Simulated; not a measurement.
# Charge state 0 of K_Cd in CdS (P6_3mc)

One charge state (0) of a substitutional impurity in CdS (P6_3mc), run in a cell of 72 host atoms with 1 Cd taken out and 1 K put in.

Method: plane-wave PAW DFT, r2SCAN and PBEsol; relaxation and single points of a defect supercell.

## (1) Starting point

The cell holds 72 atoms: 35 Cd, 36 S and 1 K. Cell: a = 12.492 Å, b = 12.492 Å, c = 13.535 Å, α = 90.0°, β = 90.0°, γ = 120.0°. It derives from CdS (space group P6_3mc). Nearest the centre at fractional (0.444, 0.556, 0.500): K38 at 0.00 Å, S11 at 2.54 Å, S43 at 2.54 Å, S35 at 2.54 Å, S40 at 2.55 Å, Cd9 at 4.15 Å, Cd13 at 4.15 Å, Cd41 at 4.15 Å.

Structure file:

```xyz
72
Lattice="12.4917 0.0000 0.0000 -6.2458 10.8181 0.0000 0.0000 0.0000 13.5350" Properties=species:S:1:pos:R:3 pbc="T T T"
Cd    2.0819    1.2020    3.3845
Cd    0.0000    2.4040    0.0007
S     2.0819    1.2020    5.9344
S     0.0000    2.4040    2.5506
Cd    2.0819    1.2020   10.1520
Cd    0.0000    2.4040    6.7682
S     2.0819    1.2020   12.7019
S     0.0000    2.4040    9.3181
Cd    0.0000    4.8080    3.3845
Cd   -2.0819    6.0101    0.0007
S     0.0000    4.8080    5.9344
S    -2.0819    6.0101    2.5506
Cd    0.0000    4.8080   10.1520
Cd   -2.0819    6.0101    6.7682
S     0.0000    4.8080   12.7019
S    -2.0819    6.0101    9.3181
Cd   -2.0819    8.4141    3.3845
Cd   -4.1639    9.6161    0.0007
S    -2.0819    8.4141    5.9344
S    -4.1639    9.6161    2.5506
Cd   -2.0819    8.4141   10.1520
Cd   -4.1639    9.6161    6.7682
S    -2.0819    8.4141   12.7019
S    -4.1639    9.6161    9.3181
Cd    6.2458    1.2020    3.3845
Cd    4.1639    2.4040    0.0007
S     6.2458    1.2020    5.9344
S     4.1639    2.4040    2.5506
Cd    6.2458    1.2020   10.1520
Cd    4.1639    2.4040    6.7682
S     6.2458    1.2020   12.7019
S     4.1639    2.4040    9.3181
Cd    4.1639    4.8080    3.3845
Cd    2.0819    6.0101    0.0007
S     4.1639    4.8080    5.9344
S     2.0819    6.0101    2.5506
Cd    4.1639    4.8080   10.1520
K     2.0819    6.0101    6.7682
S     4.1639    4.8080   12.7019
S     2.0819    6.0101    9.3181
Cd    2.0819    8.4141    3.3845
Cd    0.0000    9.6161    0.0007
S     2.0819    8.4141    5.9344
S     0.0000    9.6161    2.5506
Cd    2.0819    8.4141   10.1520
Cd    0.0000    9.6161    6.7682
S     2.0819    8.4141   12.7019
S     0.0000    9.6161    9.3181
Cd   10.4097    1.2020    3.3845
Cd    8.3278    2.4040    0.0007
S    10.4097    1.2020    5.9344
S     8.3278    2.4040    2.5506
Cd   10.4097    1.2020   10.1520
Cd    8.3278    2.4040    6.7682
S    10.4097    1.2020   12.7019
S     8.3278    2.4040    9.3181
Cd    8.3278    4.8080    3.3845
Cd    6.2458    6.0101    0.0007
S     8.3278    4.8080    5.9344
S     6.2458    6.0101    2.5506
Cd    8.3278    4.8080   10.1520
Cd    6.2458    6.0101    6.7682
S     8.3278    4.8080   12.7019
S     6.2458    6.0101    9.3181
Cd    6.2458    8.4141    3.3845
Cd    4.1639    9.6161    0.0007
S     6.2458    8.4141    5.9344
S     4.1639    9.6161    2.5506
Cd    6.2458    8.4141   10.1520
Cd    4.1639    9.6161    6.7682
S     6.2458    8.4141   12.7019
S     4.1639    9.6161    9.3181
```

Known beforehand: the electronic dielectric constant, (6.29, 6.29, 6.38), and the static one, (9.82, 9.82, 10.49), computed on the host (DFPT, PBEsol, on the r2SCAN cell), and a cell off the functional's own equilibrium shifts the ionic part.

The cell's shortest repeat is 12.5 Å.

Spin is on, and the cell's moment is fixed at 1 μB.

## (2) Geometry, r2SCAN

Each atom starts 0.05 Å or so off its site in a random direction: a symmetric start keeps its symmetry, and would miss off-centre moves and Jahn–Teller distortions. Forces are taken at one point at (¼, ¼, ¼). The electron count is odd, so at least one spin is unpaired; this run locks the moment at 1 μB.

q0_M1.relax/input.yaml reads:

```yaml
crystal:
  lattice:
    - [4.16389211, -3.0e-08, 0.0]
    - [-2.08194603, 3.60603636, 0.0]
    - [0.0, 0.0, 6.76750658]
  atoms:
    - { symbol: Cd, position: [0.66666667, 0.33333333, 0.50010523] }
    - { symbol: Cd, position: [0.33333333, 0.66666667, 0.00010523] }
    - { symbol: S, position: [0.66666667, 0.33333333, 0.87689477] }
    - { symbol: S, position: [0.33333333, 0.66666667, 0.37689477] }
  supercell: [3, 3, 2]
  defects: [{ substitution: { at: 37, symbol: K } }]
basis:
  ecutwfc: 500
  xc_grid: 2
hamiltonian:
  xc: r2scan
  pseudopotentials: { kind: paw, paw: { folder: soft_1 } }
kpoints:
  mp_grid: { grid: [1, 1, 1], shift: [0.25, 0.25, 0.25] }
magnetization:
  spin_polarized: true
  initial_magnetization: 1
  spin_locking: { lock_magnetization: hard }
scf:
  occupations: { method: fixed }
  max_iter: 60
output:
  forces: true
  charged_corrections: { epsilon: [6.29, 6.29, 6.38], static_epsilon: [9.82, 9.82, 10.49] }
relax:
  f_tol: 0.02
  max_steps: 80
  random_displacement: { amplitude: 0.05, seed: 3812 }
checkpoint:
  write: "../q0_M1.relax.run"
  compress: false
  write_wavefunctions: true
  write_every: 100000
```

Started as:

```sh
> dft run input.yaml --threads 10 --pin off --max-ram 37683MiB --backend cuda --events-out ev --progress --plain --runs-dir out
```

Numbers of over 12 decimals in the logs are rounded to 6 here.

Log:

```text
[... repeated set-up lines and file paths are left out, and long positions are rounded to six places ...]
Warning: This run holds its total moment fixed (magnetization.spin_locking.lock_magnetization: hard) and mixes its density by anderson or broyden (scf.mixing.algorithm, typed or taken by auto). [...]
Engine: dft, x86_64-unknown-linux-gnu
Pseudopotentials: kind: paw
Pseudopotential: Cd, paw, valence charge 20, recommended cutoff 500 eV (meta_gga), soft_1/Cd.paw
Pseudopotential: S, paw, valence charge 6, recommended cutoff 500 eV (meta_gga), soft_1/S.paw
Pseudopotential: K, paw, valence charge 9, recommended cutoff 500 eV (meta_gga), soft_1/K.paw
Functional definition: r2SCAN
  parameter k0 = 0.174
  parameter k1 = 0.065
  parameter a1 = 4.9479
  exchange = r2scan_x(k0 = k0, k1 = k1, a1 = a1)
  correlation = r2scan_c
device memory: the entry about to start is reckoned to put 13.6 GiB on a device that reports 78.6 GiB free
GPU FFT provider: cuFFT
GPU libraries: cuBLAS 13.8.2, cuFFT 12.4.0, cuSOLVER 12.3.4
Crystal: 72 atoms, lattice volume = 1829.072 Å³
Basis set: ecut = 500 eV, 46549 PW (Γ), exchange–correlation on 192×192×200 points (8 copies of the dense FFT grid, shifted against one another)
Bands: 556, of which v1, the nominal top of the filled ones, is band 463 counted from 1 (462 counted from 0)
Symmetry: 1 space group operations
k-points: 1
Non-local potential: Cd, projectors of the file, l = 0: 3, l = 1: 2, l = 2: 2, l = 3: 1
Non-local potential: S, projectors of the file, l = 0: 2, l = 1: 2, l = 2: 1
Non-local potential: K, projectors of the file, l = 0: 3, l = 1: 2, l = 2: 2
PAW form: soft (Blöchl's): semilocal exchange-correlation on the pseudo side does not see the compensation charge
PAW frozen core: Cd, regenerated for the run's functional (the file was generated under x = pbe(κ = 0.804, μ = 0.219515), c = pbe(β = 0.066725))
PAW frozen core: S, regenerated for the run's functional (the file was generated under x = pbe(κ = 0.804, μ = 0.219515), c = pbe(β = 0.066725))
PAW frozen core: K, regenerated for the run's functional (the file was generated under x = pbe(κ = 0.804, μ = 0.219515), c = pbe(β = 0.066725))
PAW one-centre angular grid: Cd, 590 points (default); XC on 160 Gauss nodes
PAW one-centre angular grid: S, 302 points (default); XC on 160 Gauss nodes
PAW one-centre angular grid: K, 302 points (default); XC on 160 Gauss nodes
Initial density: superposition of atomic densities (chi_scale 0.1, normalization cell, long waves kept (reshape's long-wave potential 0.10 eV rms))
Starting moments: Σ|m| = 1 μB on 72 of 72 sites
Initial wavefunctions: pseudopotential atomic-orbital guess
GPU buffer pool allocated for 921600 grid points (all kernels)
GPU transforms: local potential and band sums: pruned to the plane-wave sphere, on 96×96×100
Functional: x = r2scan, c = r2scan; τ floored in thin density (d = 2e-4 eV/Å³)
iter 1 solved again at ethr=2.53e-3 eV; its pass at ethr=3.10e-3 eV (dr2=2.34e1 eV) is discarded
SCF iter   1: F=—  HF=-323598.259462 eV  |F-HF|=—  |Δ(HF+E_count)|=         —  Δρ=1.61e-2 (↑1.58e-2 ↓1.61e-2)  dr2=2.34e1  dr2_τ=1.74e-1  dr2_m=1.02e-2  M=1.000 μB ∫|m|=1.037 μB  β_m=1.20  ethr=2.53e-3  ⟨swp⟩=1.0  Hψ=4428  notcnv=0  defer=178
preconditioner: auto → Resta (q_TF=auto, 2.435 Å⁻¹)  ε∞=4.3  [insulator: Δε(μ)=0.053 eV  Ē_g=12.198 eV  n_scr=442 (ndim 8)  ℏωp=22.0 eV  f_vac=0.076  ε∞_Penn≈4.3]
spin=Collinear: Resta preconditioning applied to the charge; magnetization (m = ρ↑ − ρ↓) channel mixes plain (no charge-response kernel on spin).
SCF iter   2: F=—  HF=-323596.373945 eV  |F-HF|=—  |Δ(HF+E_count)|=    1.89e0  Δρ=1.10e-2 (↑1.10e-2 ↓1.09e-2)  dr2=1.10e1  dr2_τ=1.13e-1  dr2_m=1.12e-3  M=1.000 μB ∫|m|=1.161 μB  β_m=1.20  ethr=2.53e-3  ⟨swp⟩=2.0  Hψ=939  notcnv=0  defer=182  κ⁻¹=1.0e0(r=1)
SCF iter   3: F=—  HF=-323595.967628 eV  |F-HF|=—  |Δ(HF+E_count)|=   4.06e-1  Δρ=5.31e-3 (↑4.30e-3 ↓5.31e-3)  dr2=1.86e0  dr2_τ=1.34e-2  dr2_m=4.41e-2  M=1.000 μB ∫|m|=1.326 μB  β_m=1.20  ethr=1.19e-3  ⟨swp⟩=3.0  Hψ=1892  notcnv=0  defer=182  κ⁻¹=4.2e-2(r=2)
SCF iter   4: F=—  HF=-323595.967869 eV  |F-HF|=—  |Δ(HF+E_count)|=   2.41e-4  Δρ=3.75e-3 (↑3.48e-3 ↓3.75e-3)  dr2=1.09e0  dr2_τ=5.50e-3  dr2_m=2.70e-3  M=1.000 μB ∫|m|=1.225 μB  β_m=1.20  ethr=2.01e-4  ⟨swp⟩=2.0  Hψ=1581  notcnv=0  defer=183  κ⁻¹=9.9e-3(r=3)
SCF iter   5: F=—  HF=-323595.992894 eV  |F-HF|=—  |Δ(HF+E_count)|=   2.50e-2  Δρ=1.81e-3 (↑1.18e-3 ↓1.81e-3)  dr2=1.92e-1  dr2_τ=2.48e-3  dr2_m=1.48e-2  M=1.000 μB ∫|m|=1.237 μB  β_m=1.20  ethr=1.18e-4  ⟨swp⟩=3.0  Hψ=1737  notcnv=0  defer=183  κ⁻¹=2.7e-3(r=4)
SCF iter   6: F=—  HF=-323596.032722 eV  |F-HF|=—  |Δ(HF+E_count)|=   3.98e-2  Δρ=1.73e-3 (↑8.02e-4 ↓1.73e-3)  dr2=2.14e-1  dr2_τ=1.20e-3  dr2_m=9.15e-3  M=1.000 μB ∫|m|=1.195 μB  β_m=1.20  ethr=2.08e-5  ⟨swp⟩=3.0  Hψ=1583  notcnv=0  defer=183  κ⁻¹=1.4e-3(r=5)
SCF iter   7: F=—  HF=-323596.040765 eV  |F-HF|=—  |Δ(HF+E_count)|=   8.04e-3  Δρ=1.64e-3 (↑7.90e-4 ↓1.64e-3)  dr2=1.98e-1  dr2_τ=1.07e-3  dr2_m=7.82e-3  M=1.000 μB ∫|m|=1.193 μB  β_m=1.20  ethr=2.08e-5  ⟨swp⟩=1.0  Hψ=934  notcnv=0  defer=182  κ⁻¹=1.5e-5(r=6)
SCF iter   8: F=—  HF=-323596.056326 eV  |F-HF|=—  |Δ(HF+E_count)|=   1.56e-2  Δρ=1.78e-3 (↑3.98e-4 ↓1.78e-3)  dr2=1.75e-1  dr2_τ=1.34e-3  dr2_m=1.39e-2  M=1.000 μB ∫|m|=1.189 μB  β_m=1.20  ethr=2.08e-5  ⟨swp⟩=3.0  Hψ=1587  notcnv=0  defer=183  κ⁻¹=4.3e-6(r=7)
SCF iter   9: F=—  HF=-323596.067635 eV  |F-HF|=—  |Δ(HF+E_count)|=   1.13e-2  Δρ=1.59e-3 (↑3.10e-4 ↓1.59e-3)  dr2=1.50e-1  dr2_τ=9.95e-4  dr2_m=1.06e-2  M=1.000 μB ∫|m|=1.185 μB  β_m=1.20  ethr=1.90e-5  ⟨swp⟩=2.0  Hψ=936  notcnv=0  defer=183  κ⁻¹=3.9e-6(r=8)
SCF iter  10: F=—  HF=-323596.036261 eV  |F-HF|=—  |Δ(HF+E_count)|=   3.14e-2  Δρ=6.06e-4 (↑1.92e-4 ↓6.06e-4)  dr2=1.94e-2  dr2_τ=1.73e-4  dr2_m=1.68e-3  M=1.000 μB ∫|m|=1.181 μB  β_m=1.20  ethr=1.62e-5  ⟨swp⟩=2.0  Hψ=1580  notcnv=0  defer=183  κ⁻¹=3.2e-6(r=8)
SCF iter  11: F=—  HF=-323596.019111 eV  |F-HF|=—  |Δ(HF+E_count)|=   1.71e-2  Δρ=4.56e-4 (↑1.68e-4 ↓4.56e-4)  dr2=1.26e-2  dr2_τ=9.62e-5  dr2_m=7.76e-4  M=1.000 μB ∫|m|=1.182 μB  β_m=1.20  ethr=2.10e-6  ⟨swp⟩=2.0  Hψ=1578  notcnv=0  defer=182  κ⁻¹=2.7e-5(r=8)
SCF iter  12: F=—  HF=-323596.027784 eV  |F-HF|=—  |Δ(HF+E_count)|=   8.67e-3  Δρ=1.35e-4 (↑1.32e-4 ↓1.35e-4)  dr2=1.05e-3  dr2_τ=1.26e-5  dr2_m=2.56e-5  M=1.000 μB ∫|m|=1.182 μB  β_m=1.20  ethr=1.36e-6  ⟨swp⟩=2.0  Hψ=1581  notcnv=0  defer=181  κ⁻¹=2.8e-5(r=8)
[...]
SCF iter   7: F=—  HF=-323597.972716 eV  |F-HF|=—  |Δ(HF+E_count)|=   2.49e-2  Δρ=3.60e-5 (↑1.28e-5 ↓3.60e-5)  dr2=8.62e-5  dr2_τ=5.99e-7  dr2_m=4.96e-6  M=1.000 μB ∫|m|=1.182 μB  β_m=1.20  ethr=8.28e-9  ⟨swp⟩=2.0  Hψ=1579  notcnv=0  defer=178  κ⁻¹=2.5e-5(r=6)
SCF iter   8: F=—  HF=-323597.972714 eV  |F-HF|=—  |Δ(HF+E_count)|=   2.18e-6  Δρ=1.07e-5 (↑8.24e-6 ↓1.07e-5)  dr2=7.25e-6  dr2_τ=9.29e-8  dr2_m=4.41e-7  M=1.000 μB ∫|m|=1.182 μB  β_m=1.20  ethr=8.28e-9  ⟨swp⟩=2.0  Hψ=1578  notcnv=0  defer=178  κ⁻¹=1.1e-5(r=7)
SCF iter   9: F=—  HF=-323597.972716 eV  |F-HF|=—  |Δ(HF+E_count)|=   1.74e-6  Δρ=1.04e-5 (↑5.78e-6 ↓1.04e-5)  dr2=6.63e-6  dr2_τ=5.69e-8  dr2_m=3.09e-7  M=1.000 μB ∫|m|=1.182 μB  β_m=1.20  ethr=7.83e-10  ⟨swp⟩=2.0  Hψ=1579  notcnv=0  defer=178  κ⁻¹=3.1e-6(r=8)
SCF iter  10: F=—  HF=-323597.972716 eV  |F-HF|=—  |Δ(HF+E_count)|=   5.08e-8  Δρ=7.74e-6 (↑5.68e-6 ↓7.74e-6)  dr2=3.68e-6  dr2_τ=3.54e-8  dr2_m=1.07e-7  M=1.000 μB ∫|m|=1.182 μB  β_m=1.20  ethr=7.16e-10  ⟨swp⟩=1.5  Hψ=1221  notcnv=0  defer=178  κ⁻¹=5.8e-5(r=8)
SCF iter  11: F=—  HF=-323597.972716 eV  |F-HF|=—  |Δ(HF+E_count)|=   6.57e-7  Δρ=7.55e-6 (↑3.10e-6 ↓7.55e-6)  dr2=3.18e-6  dr2_τ=2.90e-8  dr2_m=2.15e-7  M=1.000 μB ∫|m|=1.182 μB  β_m=1.20  ethr=3.98e-10  ⟨swp⟩=2.0  Hψ=1579  notcnv=0  defer=178  κ⁻¹=1.6e-5(r=8)
SCF iter  12: F=—  HF=-323597.972716 eV  |F-HF|=—  |Δ(HF+E_count)|=   1.04e-7  Δρ=2.12e-6 (↑1.70e-6 ↓2.12e-6)  dr2=2.61e-7  dr2_τ=2.99e-9  dr2_m=7.05e-9  M=1.000 μB ∫|m|=1.182 μB  β_m=1.20  ethr=3.43e-10  ⟨swp⟩=2.0  Hψ=1577  notcnv=0  defer=178  κ⁻¹=3.7e-5(r=8)
SCF iter  13: F=—  HF=-323597.972717 eV  |F-HF|=—  |Δ(HF+E_count)|=   5.58e-8  Δρ=1.16e-6 (↑1.08e-6 ↓1.16e-6)  dr2=8.33e-8  dr2_τ=9.89e-10  dr2_m=9.41e-10  M=1.000 μB ∫|m|=1.182 μB  β_m=1.20  ethr=1.08e-11  ⟨swp⟩=4.0  Hψ=3011  notcnv=0  κ⁻¹=4.2e-5(r=8)
SCF iter  14: F=—  HF=-323597.972717 eV  |F-HF|=—  |Δ(HF+E_count)|=   5.09e-8  Δρ=6.17e-7 (↑3.53e-7 ↓6.17e-7)  dr2=2.27e-8  dr2_τ=2.12e-10  dr2_m=1.35e-9  M=1.000 μB ∫|m|=1.182 μB  β_m=1.20  ethr=9.01e-12  ⟨swp⟩=3.0  Hψ=2690  notcnv=0  κ⁻¹=1.4e-5(r=8)
SCF iter  15: F=-323597.972717 eV  HF=-323597.972717 eV  |F-HF|=6.40e-10  |Δ(HF+E_count)|=   2.27e-9  Δρ=3.14e-7 (↑2.92e-7 ↓3.14e-7)  dr2=4.77e-9  dr2_τ=7.23e-11  dr2_m=6.38e-11  M=1.000 μB ∫|m|=1.182 μB  ethr=2.46e-12  ⟨swp⟩=3.0  Hψ=2677  notcnv=0
SCF 7 converged in 15 iterations: F = -323597.972717 eV  dr2 = 4.77e-9
relax step   7: F+E_penalty+E_count = -323597.97271659 eV  Δ(F+E_penalty+E_count) = -1.355e-3 eV  max|allowed force component| = 9.037e-3 eV/Å  Δτ_max = 0.0508 Å  (15 SCF iters, accepted)
NSCF: frozen V_eff on 1 k-points
the band table was solved once a step of the walk had ended and its energy, with any forces and stress, was formed, with the checks that follow a solve (5495 applications of the Hamiltonian). They found nothing against the state; [...]
iter 1 solved again at ethr=1.00e-12 eV; its pass at ethr=3.10e-3 eV (dr2=4.85e-9 eV) is discarded
SCF iter   1: F=—  HF=-323597.972716 eV  |F-HF|=—  |Δ(HF+E_count)|=         —  Δρ=3.15e-7 (↑2.92e-7 ↓3.15e-7)  dr2=4.77e-9  dr2_τ=7.23e-11  dr2_m=6.48e-11  M=1.000 μB ∫|m|=1.182 μB  β_m=1.20  ethr=1.00e-12  ⟨swp⟩=2.0  Hψ=4013  notcnv=0
SCF iter   2: F=-323597.972716 eV  HF=-323597.972716 eV  |F-HF|=8.73e-10  |Δ(HF+E_count)|=  5.24e-10  Δρ=2.29e-7 (↑2.21e-7 ↓2.29e-7)  dr2=3.12e-9  dr2_τ=3.61e-11  dr2_m=8.29e-12  M=1.000 μB ∫|m|=1.182 μB  ethr=1.00e-12  ⟨swp⟩=2.0  Hψ=1765  notcnv=0
SCF 8 converged in 2 iterations: F = -323597.972716 eV  dr2 = 3.12e-9
NSCF: frozen V_eff on 1 k-points
the band table was solved once a step of the walk had ended and its energy, with any forces and stress, was formed, with the checks that follow a solve (4037 applications of the Hamiltonian). They found nothing against the state; [...]
SCF converged after 2 iterations
Stability not checked: this state was not tested for a lower state beside it, because the mixer in use, unlike msr1, does not test its closes by its own steps (another_mixer; see scf.mixing.algorithm and scf.lower_state_search)
Magnetization: 1.0000 μB (463.0000 up, 462.0000 down)
Absolute magnetization: 1.1823 μB (∫|ρ↑−ρ↓|, with the PAW one-centre terms)
Spin contamination: 0.0029 ħ² per cell (⟨S²⟩ above its minimum at these occupations)
Per-site moments (μB) at R_I (Å): [(0.000202936, 1.045891), (9.001825373612225e-5, 1.045041), (0.010942, 1.043824), [... 69 left out ...]
Free energy (F): -323597.972716 eV
Harris-Foulkes:  -323597.972716 eV  (|F-HF|=8.73e-10)
Internal energy: -323597.972716 eV  (E = F + TS)
E sigma→0 (E₀):  -323597.972716 eV
Fermi energy:    6.090884 (↑ 6.037956, ↓ 6.090884) eV
--- Per-component energies (eV) ---
  E_band       = -19067.718741
  E_kinetic    = 19463.696403
  E_local      = -145209.501849  (includes V_loc(G=0)·N_el)
  E_nonlocal   = 5501.360127
  E_hartree    = 66065.593411
  E_xc         = -8354.341000
  E_vxc        = -10969.999474  (∫ρ·V_xc dr)
  E_paw        = -167266.237889  (= ΣΔE_a)
  E_vpaw       = -20667.594981  (= ΣTr[D̂ρ^β])
  E_aug_tail   = 0.000336  (compensation charges beyond the density's cutoff)
  E_vtau       = 683.133622  (kinetic-family band-sum trace: ∫τ·v_τ [+ j·A + Jᵃ·Aᵃ] dr)
  E_ewald      = -93774.627702
  E_core_change = -23.914553  (= ΣΔE_core)
  E_smearing   = -0.000000  (= −TS)
  E_closure    = 0.000000  (closes the sum)
  Σ components = -323597.972716   (vs F -323597.972716, Δ=0.00e0)
--- Forces (eV/Å), atoms counted from 1 ---
  atom   1  Cd     0.00172507    -0.00037875    -0.00005663
  atom   2  Cd     0.00038063    -0.00078125     0.00053386
  [... 6 atoms left out ...]
  atom   9  Cd     0.00352694    -0.00185414     0.00450530
  [... 1 atom left out ...]
  atom  11  S     -0.00308734     0.00165127     0.00254157
  [... 1 atom left out ...]
  atom  13  Cd     0.00166688     0.00044377    -0.00274557
  [... 21 atoms left out ...]
  atom  35  S      0.00179484    -0.00061170     0.00183783
  [... 1 atom left out ...]
  atom  37  Cd     0.00200426    -0.00127858    -0.00116229
  atom  38  K     -0.00049192    -0.00024197    -0.00163872
  [... 1 atom left out ...]
  atom  40  S     -0.00205024     0.00070403    -0.00500029
  atom  41  Cd     0.00346953    -0.00253901     0.00461996
  [... 1 atom left out ...]
  atom  43  S     -0.00222095     0.00358046     0.00186793
  [... 1 atom left out ...]
  atom  45  Cd     0.00101352    -0.00160679    -0.00255186
  [... 27 atoms left out ...]
  max |Σ_I F_I| component: 1.90e-2 eV/Å
--- Band table (eV) ---
  k-point 0 ↑: bands = ["-97.8724", "-97.8705", "-97.8581", "-97.8367", [... 548 left out ...] "13.7273", "13.7717", "13.7822", "13.8386"]
  k-point 0 ↓: bands = ["-97.8629", "-97.8610", "-97.8501", "-97.8364", [... 548 left out ...] "13.7343", "13.7806", "13.7898", "13.8461"]
--- Relaxed structure (7 steps of the walk, 7 accepted, 0 SCFs on fresh bases) ---
  F+E_penalty+E_count = -323597.97271659 eV   max|allowed force component| = 9.037e-3 eV/Å
  atoms:
    - { symbol: Cd, position: [0.222056, 0.110510, 0.250746] }
    - { symbol: Cd, position: [0.109201, 0.220576, -0.001488] }
    [... 6 atoms left out ...]
    - { symbol: Cd, position: [0.216790, 0.440702, 0.244893] }
    [... 1 atom left out ...]
    - { symbol: S, position: [0.189326, 0.430178, 0.429028] }
    [... 1 atom left out ...]
    - { symbol: Cd, position: [0.226300, 0.445691, 0.754182] }
    [... 21 atoms left out ...]
    - { symbol: S, position: [0.580712, 0.418183, 0.425270] }
    [... 1 atom left out ...]
    - { symbol: Cd, position: [0.553774, 0.445445, 0.754788] }
    - { symbol: K, position: [0.450693, 0.548198, 0.477702] }
    [... 1 atom left out ...]
    - { symbol: S, position: [0.444667, 0.554710, 0.696531] }
    - { symbol: Cd, position: [0.558556, 0.782479, 0.244930] }
    [... 1 atom left out ...]
    - { symbol: S, position: [0.568793, 0.809627, 0.429134] }
    [... 1 atom left out ...]
    - { symbol: Cd, position: [0.553584, 0.773027, 0.754259] }
    [... 27 atoms left out ...]
```

Run time: 26 s. Hardware: 1 × NVIDIA H100 80GB HBM3 with 10 threads of AMD EPYC 7R13 (Zen 3), shared host; peak memory 4.8 GiB; 57 s of CPU time.

The steps of the relaxation:

```csv
step,energy less that of the first step (eV),largest force component (eV/Å)
1,0.0000,2.2773
2,-1.4739,0.8082
3,-1.8916,0.1066
4,-1.9177,0.0830
5,-1.9270,0.0523
6,-1.9312,0.0275
7,-1.9325,0.0090
```

The atoms that moved most (Å, from the sites as typed, ahead of the random displacement, the mean shift of all atoms taken out):

```csv
atom,dx,dy,dz,length
S35,0.474,-0.276,-0.178,0.577
S11,-0.326,-0.146,-0.127,0.379
S43,-0.038,0.353,-0.125,0.377
K38,0.120,-0.071,-0.302,0.333
Cd33,0.093,-0.053,-0.124,0.164
S40,0.004,-0.001,0.110,0.110
Cd30,0.003,-0.079,0.067,0.103
Cd62,0.070,0.032,0.066,0.101
```

The largest force component ends at 0.0090 eV/Å, within the tolerance of 0.02 eV/Å. The energy fell by 1.93 eV, counted from the randomly displaced start.

Neighbours of K38 at the end:

| atom | distance (Å) |
| --- | --- |
| S35 | 2.901 |
| S11 | 2.908 |
| S43 | 2.908 |
| S40 | 2.965 |
| S36 | 3.822 |
| Cd33 | 3.987 |
| Cd9 | 4.043 |
| Cd41 | 4.045 |

(Continued in part 2 of 2.)

[Logs are printed without paths, hosts, clocks, repeated set-up lines and the standing remarks that a program may print on its own settings, such as how far it seeks lower states.]

[Hosts, paths, dates, database ids (printed as entryN), source tags and the programs' standing remarks are cut or masked in the printed files.]

[A defect's name tells the site on which it was built; relaxed atoms can leave that site.]

[For some hosts the program warned that the k-mesh of the response run may be too coarse for force constants and the static dielectric constant; such warnings are not shown here.]
